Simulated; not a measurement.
# B2O3 (Cmc2_1): V_O (site 1), q = +1, part 2 of 4

How does the lattice of B2O3 (Cmc2_1) respond to V_O (site 1) at charge +1, and which states lie at the filling edge? The model is a cell of 40 host atoms with 1 O taken out.

Plane-wave PAW DFT, PBEsol and PBE0 form with 0.329 exact exchange; relaxation and single points of a defect supercell at fixed charge in a uniform background.

So far. Step 2 (The atoms on their starting sites, PBEsol): The largest moments in the atoms' spheres: B10 0.08, B8 0.08, O25 0.04, O37 0.04, O28 0.03, O34 0.03 μB.

## (3) Relaxing the atoms

Level of this step: plane-wave PAW DFT, PBEsol; relaxation of all atoms of a supercell at fixed charge in a uniform background.

Each atom starts 0.05 Å or so off its site in a random direction: a symmetric start keeps its symmetry, and would miss off-centre moves and Jahn–Teller distortions.

File qp1_M1.relax/input.yaml:

```yaml
crystal:
  lattice:
    - [0.0, -4.62425029, -4.13440522]
    - [7.82613652, 0.0, -4.13440522]
    - [7.82613652, -4.62425029, 0.0]
  atoms:
    - { symbol: B, position: [0.05418, 0.378129, 0.287008] }
    - { symbol: B, position: [0.05418, 0.378129, 0.787008] }
    - { symbol: B, position: [0.55418, 0.878129, 0.287008] }
    - { symbol: B, position: [0.55418, 0.878129, 0.787008] }
    - { symbol: B, position: [0.128129, 0.80418, 0.030683] }
    - { symbol: B, position: [0.128129, 0.80418, 0.530683] }
    - { symbol: B, position: [0.628129, 0.30418, 0.030683] }
    - { symbol: B, position: [0.628129, 0.30418, 0.530683] }
    - { symbol: B, position: [0.462992, 0.469317, 0.19582] }
    - { symbol: B, position: [0.462992, 0.469317, 0.69582] }
    - { symbol: B, position: [0.962992, 0.969317, 0.19582] }
    - { symbol: B, position: [0.962992, 0.969317, 0.69582] }
    - { symbol: B, position: [0.219317, 0.212992, 0.121871] }
    - { symbol: B, position: [0.219317, 0.212992, 0.621871] }
    - { symbol: B, position: [0.719317, 0.712992, 0.121871] }
    - { symbol: B, position: [0.719317, 0.712992, 0.621871] }
    - { symbol: O, position: [0.127588, 0.372402, 0.127598] }
    - { symbol: O, position: [0.127588, 0.372402, 0.627598] }
    - { symbol: O, position: [0.627588, 0.872402, 0.127598] }
    - { symbol: O, position: [0.627588, 0.872402, 0.627598] }
    - { symbol: O, position: [0.122402, 0.877588, 0.122412] }
    - { symbol: O, position: [0.122402, 0.877588, 0.622412] }
    - { symbol: O, position: [0.622402, 0.377588, 0.122412] }
    - { symbol: O, position: [0.622402, 0.377588, 0.622412] }
    - { symbol: O, position: [0.460547, 0.120849, 0.169746] }
    - { symbol: O, position: [0.460547, 0.120849, 0.669746] }
    - { symbol: O, position: [0.960547, 0.620849, 0.169746] }
    - { symbol: O, position: [0.960547, 0.620849, 0.669746] }
    - { symbol: O, position: [0.370849, 0.710547, 0.498859] }
    - { symbol: O, position: [0.370849, 0.710547, 0.998859] }
    - { symbol: O, position: [0.870849, 0.210547, 0.498859] }
    - { symbol: O, position: [0.870849, 0.210547, 0.998859] }
    - { symbol: O, position: [0.080254, 0.001141, 0.289453] }
    - { symbol: O, position: [0.080254, 0.001141, 0.789453] }
    - { symbol: O, position: [0.580254, 0.501141, 0.289453] }
    - { symbol: O, position: [0.580254, 0.501141, 0.789453] }
    - { symbol: O, position: [0.251141, 0.330254, 0.379151] }
    - { symbol: O, position: [0.251141, 0.330254, 0.879151] }
    - { symbol: O, position: [0.751141, 0.830254, 0.379151] }
    - { symbol: O, position: [0.751141, 0.830254, 0.879151] }
  supercell: [1, 1, 1]
  defects: [{ vacancy: 23 }]
total_charge: 1
basis:
  ecutwfc: 420
  xc_grid: 2
hamiltonian:
  xc: pbesol
kpoints:
  mp_grid: { grid: [1, 1, 1] }
magnetization:
  spin_polarized: true
  initial_magnetization: 1
  spin_locking: { lock_magnetization: hard }
scf:
  occupations: { method: fixed }
  max_iter: 100
output:
  forces: true
  charged_corrections:
    epsilon: [3.12, 2.97, 3.02]
    static_epsilon: [6.32, 6.24, 6.26]
    defect_position: [0.622402, 0.377588, 0.622412]
relax:
  f_tol: 0.02
  max_steps: 60
  random_displacement: { amplitude: 0.05, seed: 19 }
checkpoint:
  write: "../qp1_M1.relax.run"
  compress: false
  write_wavefunctions: true
  write_every: 100000
```

Command:

```sh
dft run input.yaml --threads 4 --pin off --max-ram 9420MiB --backend cpu --events-out ev --progress --plain --runs-dir out
```

Numbers of over 12 decimals in the logs are rounded to 6 here.

Output:

```text
[...]
Crystal: 39 atoms, lattice volume = 299.248 Å³
Basis set: ecut = 420 eV, 5865 PW (Γ), exchange–correlation on 90×120×128 points (8 copies of the dense FFT grid, shifted against one another)
Bands: 132, of which v1, the nominal top of the filled ones, is band 93 counted from 1 (92 counted from 0)
Symmetry: 1 space group operations
k-points: 1
[...]
Starting moments: Σ|m| = 1 μB on 39 of 39 sites
[...]
SCF iter   1: F=—  HF=-15393.229345 eV  |F-HF|=—  |Δ(HF+E_count)|=         —  Δρ=6.87e-2 (↑6.59e-2 ↓6.87e-2)  dr2=4.22e1  dr2_m=1.71e-1  M=1.000 μB ∫|m|=1.010 μB  β_m=0.30  ethr=3.10e-3  ⟨swp⟩=6.0  Hψ=894  notcnv=0  defer=72
[...]
SCF iter   9: F=-15380.506266 eV  HF=-15380.506266 eV  |F-HF|=3.43e-7  |Δ(HF+E_count)|=   2.23e-6  Δρ=1.40e-5 (↑1.36e-5 ↓1.40e-5)  dr2=1.92e-6  dr2_m=6.00e-9  M=1.000 μB ∫|m|=1.037 μB  ethr=5.41e-9  ⟨swp⟩=4.0  Hψ=720  notcnv=0
SCF 1 converged in 9 iterations: F = -15380.506266 eV  dr2 = 1.92e-6
[...]
relax step   1: F+E_penalty+E_count = -15380.50626590 eV  Δ(F+E_penalty+E_count) = +0.000e0 eV  max|allowed force component| = 3.270e0 eV/Å  Δτ_max = 0.0000 Å  (9 SCF iters, dr2 threshold 1.00e-5 eV, accepted)
[...]
relax step   2: F+E_penalty+E_count = -15382.01551285 eV  Δ(F+E_penalty+E_count) = -1.509e0 eV  max|allowed force component| = 2.081e0 eV/Å  Δτ_max = 0.1199 Å  (6 SCF iters, dr2 threshold 1.00e-4 eV, accepted)
relax step   3: F+E_penalty+E_count = -15382.68661787 eV  Δ(F+E_penalty+E_count) = -6.711e-1 eV  max|allowed force component| = 1.161e0 eV/Å  Δτ_max = 0.1812 Å  (6 SCF iters, dr2 threshold 1.00e-4 eV, accepted)
relax step   4: F+E_penalty+E_count = -15382.79364925 eV  Δ(F+E_penalty+E_count) = -1.070e-1 eV  max|allowed force component| = 1.861e-1 eV/Å  Δτ_max = 0.1094 Å  (5 SCF iters, dr2 threshold 1.00e-4 eV, accepted)
relax step   5: F+E_penalty+E_count = -15382.80300432 eV  Δ(F+E_penalty+E_count) = -9.355e-3 eV  max|allowed force component| = 2.056e-2 eV/Å  Δτ_max = 0.0136 Å  (5 SCF iters, dr2 threshold 2.16e-6 eV, accepted)
[...]
relax step   6: F+E_penalty+E_count = -15382.80314137 eV  Δ(F+E_penalty+E_count) = -1.370e-4 eV  max|allowed force component| = 6.016e-3 eV/Å  Δτ_max = 0.0026 Å  (5 SCF iters, accepted)
NSCF: frozen V_eff on 1 k-points
the band table was solved once a step of the walk had ended and its energy, with any forces and stress, was formed, with the checks that follow a solve (1546 applications of the Hamiltonian). They found nothing against the state; [...]
SCF converged after 5 iterations
Magnetization: 1.0000 μB (93.0000 up, 92.0000 down)
Absolute magnetization: 1.0378 μB (∫|ρ↑−ρ↓|, with the PAW one-centre terms)
[...]
Per-site moments (μB) at R_I (Å): [(0.000525479, 0.568772), (-8.624768721912312e-5, 0.567178), (-0.000211195, 0.568153), [... 36 left out ...]
Free energy (F): -15382.803141 eV
[...]
Internal energy: -15382.803141 eV  (E = F + TS)
E sigma→0 (E₀):  -15382.803141 eV
Fermi energy:    8.012914 (↑ 8.012914, ↓ 5.309837) eV
[...]
--- Forces (eV/Å), atoms counted from 1 ---
  atom   1  B     -0.00063316    -0.00023026    -0.00068368
  atom   2  B      0.00189513    -0.00035561     0.00056664
  atom   3  B      0.00133682     0.00167671    -0.00011417
  atom   4  B     -0.00017560     0.00103608     0.00105323
  atom   5  B     -0.00199133     0.00081857     0.00033804
  atom   6  B      0.00082284     0.00117755     0.00009090
  atom   7  B     -0.00031527     0.00031028    -0.00290949
  atom   8  B     -0.00158162    -0.00486248    -0.00117240
  atom   9  B     -0.00094800     0.00191287     0.00019614
  atom  10  B     -0.00386259    -0.00601522    -0.00095026
  atom  11  B      0.00153293     0.00073709     0.00016789
  atom  12  B      0.00043989    -0.00043030    -0.00242000
  atom  13  B      0.00002252     0.00214611     0.00093596
  atom  14  B     -0.00239882     0.00103009     0.00112736
  atom  15  B     -0.00189100     0.00160955    -0.00156133
  atom  16  B      0.00055781     0.00044296     0.00061013
  atom  17  O      0.00243919    -0.00042887     0.00066033
  atom  18  O      0.00031558     0.00139675     0.00060915
  atom  19  O     -0.00012655     0.00010429    -0.00041809
  atom  20  O     -0.00215425    -0.00043232     0.00015398
  atom  21  O      0.00019114    -0.00080460    -0.00039446
  atom  22  O     -0.00093086     0.00214271     0.00114075
  atom  23  O      0.00103388     0.00191145     0.00113660
  atom  24  O     -0.00040187    -0.00076732     0.00101855
[...]
atom  32  O     -0.00083612    -0.00060634     0.00064218
  atom  33  O     -0.00018058    -0.00084046    -0.00099779
  atom  34  O     -0.00149548    -0.00114780     0.00131557
  atom  35  O      0.00350537     0.00015785    -0.00081602
  atom  36  O      0.00231088    -0.00179263    -0.00013285
  atom  37  O      0.00261690     0.00026697     0.00173236
  atom  38  O     -0.00162884     0.00033001    -0.00097584
  atom  39  O      0.00093854    -0.00115772     0.00118746
  max |Σ_I F_I| component: 9.20e-5 eV/Å
[...]
F Makov-Payne    = -15382.323899  (F + E_corr1; no measured alignment; for a localised charge, not one spread in a band: unchecked)
[...]
--- Band table (eV) ---
[...]
--- Relaxed structure (6 steps of the walk, 6 accepted, 0 SCFs on fresh bases) ---
  F+E_penalty+E_count = -15382.80314137 eV   max|allowed force component| = 6.016e-3 eV/Å
  atoms:
    - { symbol: B, position: [0.055291, 0.382511, 0.284788] }
    - { symbol: B, position: [0.052869, 0.379773, 0.784154] }
    - { symbol: B, position: [0.557938, 0.879669, 0.283968] }
    - { symbol: B, position: [0.557103, 0.872886, 0.788748] }
    - { symbol: B, position: [0.130932, 0.805771, 0.029830] }
    - { symbol: B, position: [0.124188, 0.807574, 0.528332] }
    - { symbol: B, position: [0.631749, 0.299213, 0.033613] }
    - { symbol: B, position: [0.630089, 0.297419, 0.515808] }
    - { symbol: B, position: [0.460846, 0.470909, 0.191711] }
    - { symbol: B, position: [0.443952, 0.483551, 0.701887] }
    - { symbol: B, position: [0.967286, 0.969435, 0.193472] }
    - { symbol: B, position: [0.965295, 0.965672, 0.700029] }
    - { symbol: B, position: [0.219483, 0.210507, 0.126389] }
    - { symbol: B, position: [0.217563, 0.215079, 0.619501] }
    - { symbol: B, position: [0.722292, 0.715272, 0.119608] }
    - { symbol: B, position: [0.723346, 0.714498, 0.616729] }
    - { symbol: O, position: [0.122877, 0.369156, 0.131790] }
    - { symbol: O, position: [0.125971, 0.373121, 0.626133] }
    - { symbol: O, position: [0.626143, 0.874029, 0.125231] }
    - { symbol: O, position: [0.624549, 0.867466, 0.630107] }
    - { symbol: O, position: [0.127043, 0.879840, 0.119416] }
    - { symbol: O, position: [0.120627, 0.883229, 0.616619] }
    - { symbol: O, position: [0.621227, 0.382645, 0.116023] }
    - { symbol: O, position: [0.461848, 0.119675, 0.171749] }
    - { symbol: O, position: [0.464064, 0.122094, 0.667688] }
    - { symbol: O, position: [0.961515, 0.622819, 0.169804] }
    - { symbol: O, position: [0.961229, 0.621752, 0.668518] }
    - { symbol: O, position: [0.372387, 0.709092, 0.498457] }
    - { symbol: O, position: [0.372282, 0.711006, 0.998226] }
    - { symbol: O, position: [0.868417, 0.216641, 0.504210] }
    - { symbol: O, position: [0.873511, 0.210802, 0.998205] }
    - { symbol: O, position: [0.082266, 0.001040, 0.288236] }
    - { symbol: O, position: [0.083255, 0.001041, 0.788469] }
    - { symbol: O, position: [0.580672, 0.500798, 0.290172] }
    - { symbol: O, position: [0.590029, 0.495050, 0.782595] }
    - { symbol: O, position: [0.252249, 0.330714, 0.377519] }
    - { symbol: O, position: [0.254594, 0.331597, 0.877152] }
    - { symbol: O, position: [0.754884, 0.829475, 0.376427] }
    - { symbol: O, position: [0.754002, 0.827511, 0.879584] }
```

It took 12 s on 4 threads of Arm Neoverse V1, shared host; peak memory 0.6 GiB.

Step by step:

```csv
step,energy less that of the first step (eV),largest force component (eV/Å)
1,0.0000,3.2700
2,-1.5092,2.0808
3,-2.1804,1.1608
4,-2.2874,0.1861
5,-2.2967,0.0206
6,-2.2969,0.0060
```

The atoms that moved most (Å, from the sites as typed, ahead of the random displacement, the mean shift of all atoms taken out):

```csv
atom,dx,dy,dz,length
B10,0.165,0.058,0.025,0.176
B8,-0.164,0.058,0.025,0.175
O35,-0.096,-0.016,-0.010,0.097
O30,0.095,-0.016,-0.010,0.097
O20,-0.013,0.000,0.038,0.040
O17,0.013,0.000,0.038,0.040
B7,-0.010,-0.032,0.011,0.036
B12,0.010,-0.032,0.011,0.035
```

Final coordinates:

```xyz
39
Lattice="0.0000 -4.6243 -4.1344 7.8261 0.0000 -4.1344 7.8261 -4.6243 0.0000" Properties=species:S:1:pos:R:3 pbc="T T T"
B     5.2224   -1.5726   -1.8100
B     9.1091   -3.8706   -1.7887
B     9.1068   -3.8932   -5.9436
B    13.0042   -6.2236   -5.9122
B     6.5395   -0.7434   -3.8727
B    10.4550   -3.0174   -3.8523
B     2.6047   -3.0768   -3.8490
B     6.3644   -5.2989   -3.8347
B     5.1858   -3.0176   -3.8523
B     9.2774   -5.2986   -3.8347
B     9.1011   -5.3676   -8.0072
B    13.0360   -7.7009   -7.9834
B     2.6366   -1.5994   -1.7778
B     6.5315   -3.8708   -1.7887
B     6.5339   -3.8932   -5.9435
B    10.4184   -6.1968   -5.9446
O     3.9205   -1.1776   -2.0343
O     7.8203   -3.4779   -2.0634
O     7.8203   -3.4745   -6.2023
O    11.7202   -5.8018   -6.1686
O     7.8203   -1.1397   -4.1629
O    11.7380   -3.4092   -4.1503
O     3.9026   -3.4092   -4.1504
O     2.2807   -2.9299   -2.4043
O     6.1809   -5.2335   -2.4234
O     6.2032   -5.2315   -6.5503
O    10.0978   -7.5364   -6.5447
O     9.4504   -4.0270   -4.4713
O    13.3767   -6.3376   -4.4788
O     5.6415   -6.3474   -4.4861
O     9.4619   -8.6553   -4.4830
O     2.2639   -1.7133   -0.3444
O     6.1788   -4.0311   -0.3485
O     6.1902   -4.0270   -4.4712
O     9.9990   -6.3474   -4.4862
O     5.5427   -2.9122   -2.4102
O     9.4598   -5.2335   -2.4236
O     9.4376   -5.2315   -6.5504
O    13.3600   -7.5541   -6.5386
```

The largest force component ends at 0.0060 eV/Å, within the tolerance of 0.02 eV/Å. The energy fell by 2.30 eV, counted from the randomly displaced start.

The atoms nearest to the centre after the run:

```csv
atom,distance (Å)
B10,1.551
B8,1.561
O35,2.279
O30,2.290
O28,2.396
O34,2.404
O37,2.423
O25,2.431
```

(Part 2 of 4 ends here.)

[Logs are printed without paths, hosts, clocks, repeated set-up lines and the standing remarks that a program may print on its own settings, such as how far it seeks lower states.]

[Hosts, paths, dates, database ids (printed as entryN), source tags and the programs' standing remarks are cut or masked in the printed files.]

[A defect's name tells the site on which it was built; relaxed atoms can leave that site.]

[For some hosts the program warned that the k-mesh of the response run may be too coarse for force constants and the static dielectric constant; such warnings are not shown here.]
